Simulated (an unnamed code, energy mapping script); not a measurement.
## CaMn2As2: J from the energies of magnetic orders

How strongly do the moments of CaMn2As2 couple under LDA? The plan is to run several orders and fit a Heisenberg model.

Calculated with the unnamed code; LDA; plane waves, collinear spin, no spin–orbit coupling.

Most raw output is cut from this account.

In doubt: warnings of the run leave room for a lower electronic state (steps 2, 4, 5, 6, 7, 8, 9), so energies may not be the lowest and differences between runs may mislead.

## 1. Starting point

Symmetry: P-3m1, No. 164, trigonal system. The conventional cell has a = 4.000 Å, b = 4.000 Å, c = 6.996 Å, α = 90.00°, β = 90.00°, γ = 120.00°. Ca has 6 As at 2.99 Å nearest. Mn has 4 As at 2.41 to 2.44 Å nearest. As has 4 Mn at 2.41 to 2.44 Å and 3 Ca at 2.99 Å nearest. Farther neighbours are not listed.

The cell comes from a database of computed structures, and need not be the one that the compound takes in experiment.

No correction acts on the open shell here, which makes this the cheap baseline.

## 2. Order 1: parallel, cell A of 5 atoms

Each cell gets its own parallel run on the same mesh, so that most of the mesh error cancels in the differences.

The input, input.yaml:

```yaml
crystal:
  lattice:
    - [4.000337713, 0.0, 0.0]
    - [-2.000168856, 3.464394083, 0.0]
    - [0.0, 0.0, 6.995535]
  atoms:
    - { symbol: Ca, position: [0.0, 0.0, 0.0] }
    - { symbol: Mn, position: [0.333333333, 0.666666667, 0.615869], spin: 3.5 }
    - { symbol: Mn, position: [0.666666667, 0.333333333, 0.384131], spin: 3.5 }
    - { symbol: As, position: [0.666666667, 0.333333333, 0.729099] }
    - { symbol: As, position: [0.333333333, 0.666666667, 0.270901] }
magnetization:
  spin_polarized: true
kpoints:
  mp_grid: { grid: [9, 9, 5] }
hamiltonian:
  xc: lda
scf:
  occupations: { method: fermi_dirac, width: 0.1 }
output:
  eigenvalues: true
```

Started as:

```bash
$ dft run input.yaml --threads 4 --pin off --max-ram 8192MiB --backend cpu --events-out ev --progress --plain --runs-dir out
```

Wall time 9.4 s (4 threads of Arm Neoverse V1, shared host); peak memory 0.64 GiB; 36 s of CPU time.

Spin moment in the sphere by atom:

| atom | spin moment in the sphere (μB) |
| --- | --- |
| Ca1 | -0.01 |
| Mn2 | 2.31 |
| Mn3 | 2.31 |
| As4 | -0.07 |
| As5 | -0.07 |

The run ends ferromagnetic.

## 3. Order 2: compensated +−, cell A of 5 atoms

This order reverses 3 of the 3 neighbours at 2.82 Å, 0 of the 6 neighbours at 4.00 Å and 3 of the 3 neighbours at 4.89 Å, counted for an average magnetic atom.

input.yaml, the sections that differ from step 2:

```yaml
crystal:
  lattice:
    - [4.000337713, 0.0, 0.0]
    - [-2.000168856, 3.464394083, 0.0]
    - [0.0, 0.0, 6.995535]
  atoms:
    - { symbol: Ca, position: [0.0, 0.0, 0.0] }
    - { symbol: Mn, position: [0.333333333, 0.666666667, 0.615869], spin: 3.5 }
    - { symbol: Mn, position: [0.666666667, 0.333333333, 0.384131], spin: -3.5 }
    - { symbol: As, position: [0.666666667, 0.333333333, 0.729099] }
    - { symbol: As, position: [0.333333333, 0.666666667, 0.270901] }
# magnetization, kpoints, hamiltonian, scf, output: as in step 2
```

The job ended after 16 s (4 threads; peak memory 0.62 GiB; 62 s of CPU time).

Spin moment in the sphere by atom:

| atom | spin moment in the sphere (μB) |
| --- | --- |
| Ca1 | 0.00 |
| Mn2 | 2.93 |
| Mn3 | -2.93 |
| As4 | -0.01 |
| As5 | 0.01 |

The run ends antiferromagnetic, 141.59 meV a magnetic atom below the parallel order of its cell (energies taken at zero occupation width, not the printed F).

## 4. Parallel start in cell B (10 atoms)

A new cell needs its own zero of energy.

The input, input.yaml:

```yaml
crystal:
  lattice:
    - [-4.000337713, 0.0, 0.0]
    - [1.0e-09, 6.928788166, 0.0]
    - [2.000168856, -3.464394083, -6.995535]
  atoms:
    - { symbol: Ca, position: [0.0, 0.0, 0.0] }
    - { symbol: Ca, position: [0.5, 0.5, 0.0] }
    - { symbol: Mn, position: [0.6920655, 0.025398833, 0.384131], spin: 3.5 }
    - { symbol: Mn, position: [0.1920655, 0.525398833, 0.384131], spin: 3.5 }
    - { symbol: Mn, position: [0.3079345, 0.974601167, 0.615869], spin: 3.5 }
    - { symbol: Mn, position: [0.8079345, 0.474601167, 0.615869], spin: 3.5 }
    - { symbol: As, position: [0.135450499, 0.802117166, 0.270901] }
    - { symbol: As, position: [0.6354505, 0.302117167, 0.270901] }
    - { symbol: As, position: [0.8645495, 0.197882834, 0.729099] }
    - { symbol: As, position: [0.3645495, 0.697882833, 0.729099] }
magnetization:
  spin_polarized: true
kpoints:
  mp_grid: { grid: [8, 5, 8] }
hamiltonian:
  xc: lda
scf:
  occupations: { method: fermi_dirac, width: 0.1 }
output:
  eigenvalues: true
```

The job ended after 83 s (4 threads; peak memory 2.3 GiB; 5.5 min of CPU time).

The run ends ferromagnetic. For each magnetic atom its energy differs from the parallel run of the first cell by -0.72 meV, an error that one common reference would have brought in.

## 5. Order 4: compensated +−+−, cell B of 10 atoms

This order reverses 1 of the 3 neighbours at 2.82 Å, 4 of the 6 neighbours at 4.00 Å and 3 of the 3 neighbours at 4.89 Å, counted for an average magnetic atom.

input.yaml, as its differences from that of step 4:

```diff
@@ -9,5 +9,5 @@
     - { symbol: Mn, position: [0.6920655, 0.025398833, 0.384131], spin: 3.5 }
-    - { symbol: Mn, position: [0.1920655, 0.525398833, 0.384131], spin: 3.5 }
+    - { symbol: Mn, position: [0.1920655, 0.525398833, 0.384131], spin: -3.5 }
     - { symbol: Mn, position: [0.3079345, 0.974601167, 0.615869], spin: 3.5 }
-    - { symbol: Mn, position: [0.8079345, 0.474601167, 0.615869], spin: 3.5 }
+    - { symbol: Mn, position: [0.8079345, 0.474601167, 0.615869], spin: -3.5 }
     - { symbol: As, position: [0.135450499, 0.802117166, 0.270901] }
```

Wall time 84 s (4 threads); peak memory 2.3 GiB.

The run ends antiferromagnetic, 21.60 meV a magnetic atom below the parallel order of its cell (energies taken at zero occupation width, not the printed F).

## 6. Run 5 (compensated +−−+; cell B, 10 atoms)

This order reverses 2 of the 3 neighbours at 2.82 Å, 4 of the 6 neighbours at 4.00 Å and 0 of the 3 neighbours at 4.89 Å, counted for an average magnetic atom.

input.yaml, as its differences from that of step 5:

```diff
@@ -10,4 +10,4 @@
     - { symbol: Mn, position: [0.1920655, 0.525398833, 0.384131], spin: -3.5 }
-    - { symbol: Mn, position: [0.3079345, 0.974601167, 0.615869], spin: 3.5 }
-    - { symbol: Mn, position: [0.8079345, 0.474601167, 0.615869], spin: -3.5 }
+    - { symbol: Mn, position: [0.3079345, 0.974601167, 0.615869], spin: -3.5 }
+    - { symbol: Mn, position: [0.8079345, 0.474601167, 0.615869], spin: 3.5 }
     - { symbol: As, position: [0.135450499, 0.802117166, 0.270901] }
```

Wall time 92 s (4 threads); peak memory 2.3 GiB; 6 min of CPU time.

The run ends antiferromagnetic, 68.27 meV a magnetic atom below the parallel order of its cell (energies taken at zero occupation width, not the printed F).

## 7. Order 6: uncompensated +++−, cell B of 10 atoms

This order reverses 1.5 of the 3 neighbours at 2.82 Å, 2 of the 6 neighbours at 4.00 Å and 1.5 of the 3 neighbours at 4.89 Å, counted for an average magnetic atom.

input.yaml, as its differences from that of step 6:

```diff
@@ -9,5 +9,5 @@
     - { symbol: Mn, position: [0.6920655, 0.025398833, 0.384131], spin: 3.5 }
-    - { symbol: Mn, position: [0.1920655, 0.525398833, 0.384131], spin: -3.5 }
-    - { symbol: Mn, position: [0.3079345, 0.974601167, 0.615869], spin: -3.5 }
-    - { symbol: Mn, position: [0.8079345, 0.474601167, 0.615869], spin: 3.5 }
+    - { symbol: Mn, position: [0.1920655, 0.525398833, 0.384131], spin: 3.5 }
+    - { symbol: Mn, position: [0.3079345, 0.974601167, 0.615869], spin: 3.5 }
+    - { symbol: Mn, position: [0.8079345, 0.474601167, 0.615869], spin: -3.5 }
     - { symbol: As, position: [0.135450499, 0.802117166, 0.270901] }
```

The job ended after 3.4 min (4 threads; peak memory 2.3 GiB; 13 min of CPU time).

The run ends ferrimagnetic, 55.85 meV a magnetic atom below the parallel order of its cell (energies taken at zero occupation width, not the printed F).

## 8. Parallel start in cell C (10 atoms)

The parallel order again, as the reference for this cell.

This run holds the same structure in another cell (b 6.929 → 4.000 Å, c 8.059 → 13.991 Å, α 115.5 → 90.0°, β 104.4 → 90.0°, γ 90.0 → 120.0°).

The input, input.yaml:

```yaml
crystal:
  lattice:
    - [4.000337713, 0.0, 0.0]
    - [-2.000168856, 3.464394083, 0.0]
    - [0.0, 0.0, 13.99107]
  atoms:
    - { symbol: Ca, position: [0.0, 0.0, 0.0] }
    - { symbol: Ca, position: [0.0, 0.0, 0.5] }
    - { symbol: Mn, position: [0.333333333, 0.666666667, 0.3079345], spin: 3.5 }
    - { symbol: Mn, position: [0.333333333, 0.666666667, 0.8079345], spin: 3.5 }
    - { symbol: Mn, position: [0.666666667, 0.333333333, 0.1920655], spin: 3.5 }
    - { symbol: Mn, position: [0.666666667, 0.333333333, 0.6920655], spin: 3.5 }
    - { symbol: As, position: [0.666666667, 0.333333333, 0.3645495] }
    - { symbol: As, position: [0.666666667, 0.333333333, 0.8645495] }
    - { symbol: As, position: [0.333333333, 0.666666667, 0.1354505] }
    - { symbol: As, position: [0.333333333, 0.666666667, 0.6354505] }
magnetization:
  spin_polarized: true
kpoints:
  mp_grid: { grid: [9, 9, 3] }
hamiltonian:
  xc: lda
scf:
  occupations: { method: fermi_dirac, width: 0.1 }
output:
  eigenvalues: true
```

It took 27 s on 4 threads; peak memory 1.2 GiB.

The run ends ferromagnetic. For each magnetic atom its energy differs from the parallel run of the first cell by -0.35 meV, an error that one common reference would have brought in.

## 9. Run 8 (compensated +−+−; cell C, 10 atoms)

This order reverses 0 of the 3 neighbours at 2.82 Å, 0 of the 6 neighbours at 4.00 Å and 0 of the 3 neighbours at 4.89 Å, counted for an average magnetic atom.

input.yaml, as its differences from that of step 8:

```diff
@@ -9,5 +9,5 @@
     - { symbol: Mn, position: [0.333333333, 0.666666667, 0.3079345], spin: 3.5 }
-    - { symbol: Mn, position: [0.333333333, 0.666666667, 0.8079345], spin: 3.5 }
+    - { symbol: Mn, position: [0.333333333, 0.666666667, 0.8079345], spin: -3.5 }
     - { symbol: Mn, position: [0.666666667, 0.333333333, 0.1920655], spin: 3.5 }
-    - { symbol: Mn, position: [0.666666667, 0.333333333, 0.6920655], spin: 3.5 }
+    - { symbol: Mn, position: [0.666666667, 0.333333333, 0.6920655], spin: -3.5 }
     - { symbol: As, position: [0.666666667, 0.333333333, 0.3645495] }
```

Wall time 19 s (4 threads); peak memory 1.2 GiB; 73 s of CPU time.

The run ends antiferromagnetic, 27.54 meV a magnetic atom below the parallel order of its cell (energies taken at zero occupation width, not the printed F).

## 10. The fit

Each energy difference is a sum of couplings weighted by the pairs that the order reverses. A few near shells are fitted to the differences by least squares. Energies are those extrapolated to zero occupation width, not the free energies F.

The orders side by side; each is measured from the parallel order in the same cell and on the same mesh:

| order | atoms | energy (meV a magnetic atom) | moments (μB) | moments kept as typed | opposed neighbours at 2.82, 4.00, 4.89 Å |
| --- | --- | --- | --- | --- | --- |
| parallel in cell A | 5 | 0.00 | 2.31 | yes | 0, 0, 0 |
| compensated +− in cell A | 5 | -141.59 | 2.93 | yes | 3, 0, 3 |
| parallel in cell B | 10 | 0.00 | 2.31 | yes | 0, 0, 0 |
| compensated +−+− in cell B | 10 | -21.60 | 2.65 | yes | 1, 4, 3 |
| compensated +−−+ in cell B | 10 | -68.27 | 2.88 | yes | 2, 4, 0 |
| uncompensated +++− in cell B | 10 | -55.85 | 2.44 to 2.79 | yes | 1.5, 2, 1.5 |
| parallel in cell C | 10 | 0.00 | 2.31 | yes | 0, 0, 0 |
| compensated +−+− in cell C | 10 | -27.54 | 2.37 | yes | 0, 0, 0 |

The Heisenberg fit (each pair counts twice, positive J is ferromagnetic):

| pair | distance (Å) | neighbours | J (meV) |
| --- | --- | --- | --- |
| Mn–Mn | 2.82 | 3 | -21.2 |
| Mn–Mn | 4.00 | 6 | 3.26 |
| Mn–Mn | 4.89 | 3 | 2.25 |
| Mn–Mn | 5.85 | 3 | -4.59 |

These orders cannot tell some unfitted shells from fitted ones: the value at 2.82 Å holds J(2.82) + 2 J(6.32) − 0.33 J(7.00), the value at 4.00 Å holds J(4.00) + J(6.93) + 0.5 J(7.00), the value at 4.89 Å holds J(4.89) − 0.33 J(7.00) and the value at 5.85 Å holds J(5.85) + 0.67 J(7.00); other unfitted shells add to the values wholly or in part. No temperature is drawn.

Limits of this fit: moments change by up to 27 % between orders.

## 11. Against another level

The first set of orders, under PBE, took 35 min of CPU time summed over its finished orders (seed run apart), these 34 min.

| quantity | this set | first set |
| --- | --- | --- |
| J at 2.82 Å, meV | -21.2 | -31.9 |
| J at 4.00 Å, meV | 3.26 | 0.809 |
| J at 4.89 Å, meV | 2.25 | 4.31 |
| J at 5.85 Å, meV | -4.59 | -5.99 |

The coupling that led in the first set goes from -31.9 to -21.2 meV.

## 12. What came out

| Property | Result |
| --- | --- |
| lowest order tried | compensated +− in cell A |
| largest fitted value (a combination of shells), Mn–Mn at 2.82 Å | -21.2 meV |

**Reading.** Of the orders tried, CaMn2As2 prefers the order “compensated +− in cell A” under LDA, with 3 of 3 neighbours at 2.82 Å, 0 of 6 neighbours at 4.00 Å and 3 of 3 neighbours at 4.89 Å opposed. The coupling at 2.82 Å is 0.66 times that of the first set, at 1.00 times the CPU time. The largest fitted value is -21 meV, at 2.82 Å. It is a combination of shells that these orders cannot split, so neither its size nor its sign can be laid on that pair alone. The orders also reverse pairs at 6.32 Å, which are not fitted, so the fitted values hold their part too. The 5 differences hold only 4 independent equations for a pair model, so the fit of 4 couplings has none to spare and its small miss tests the pair form alone. In the fitted orders moments change by up to 27 % against the parallel run of the same cell, so a model of fixed spins is doubtful here. Every order is gapless on its mesh at this level. In a metal exchange reaches farther, and a short model of fixed moments is less apt. With a near shell that the orders cannot separate, no temperature is given.

[Logs and program files are shortened in this print: banners, set-up blocks, solver, clock and traceback lines can be left out without a mark of their own.]

[Logs are printed without paths, hosts, clocks, repeated set-up lines and the standing remarks that a program may print on its own settings, such as how far it seeks lower states.]

[Hosts, paths, dates, database ids (printed as entryN), source tags and the programs' standing remarks are cut or masked in the printed files.]

[Where a cell is said to come from a database of computed structures, the database is the Materials Project.]
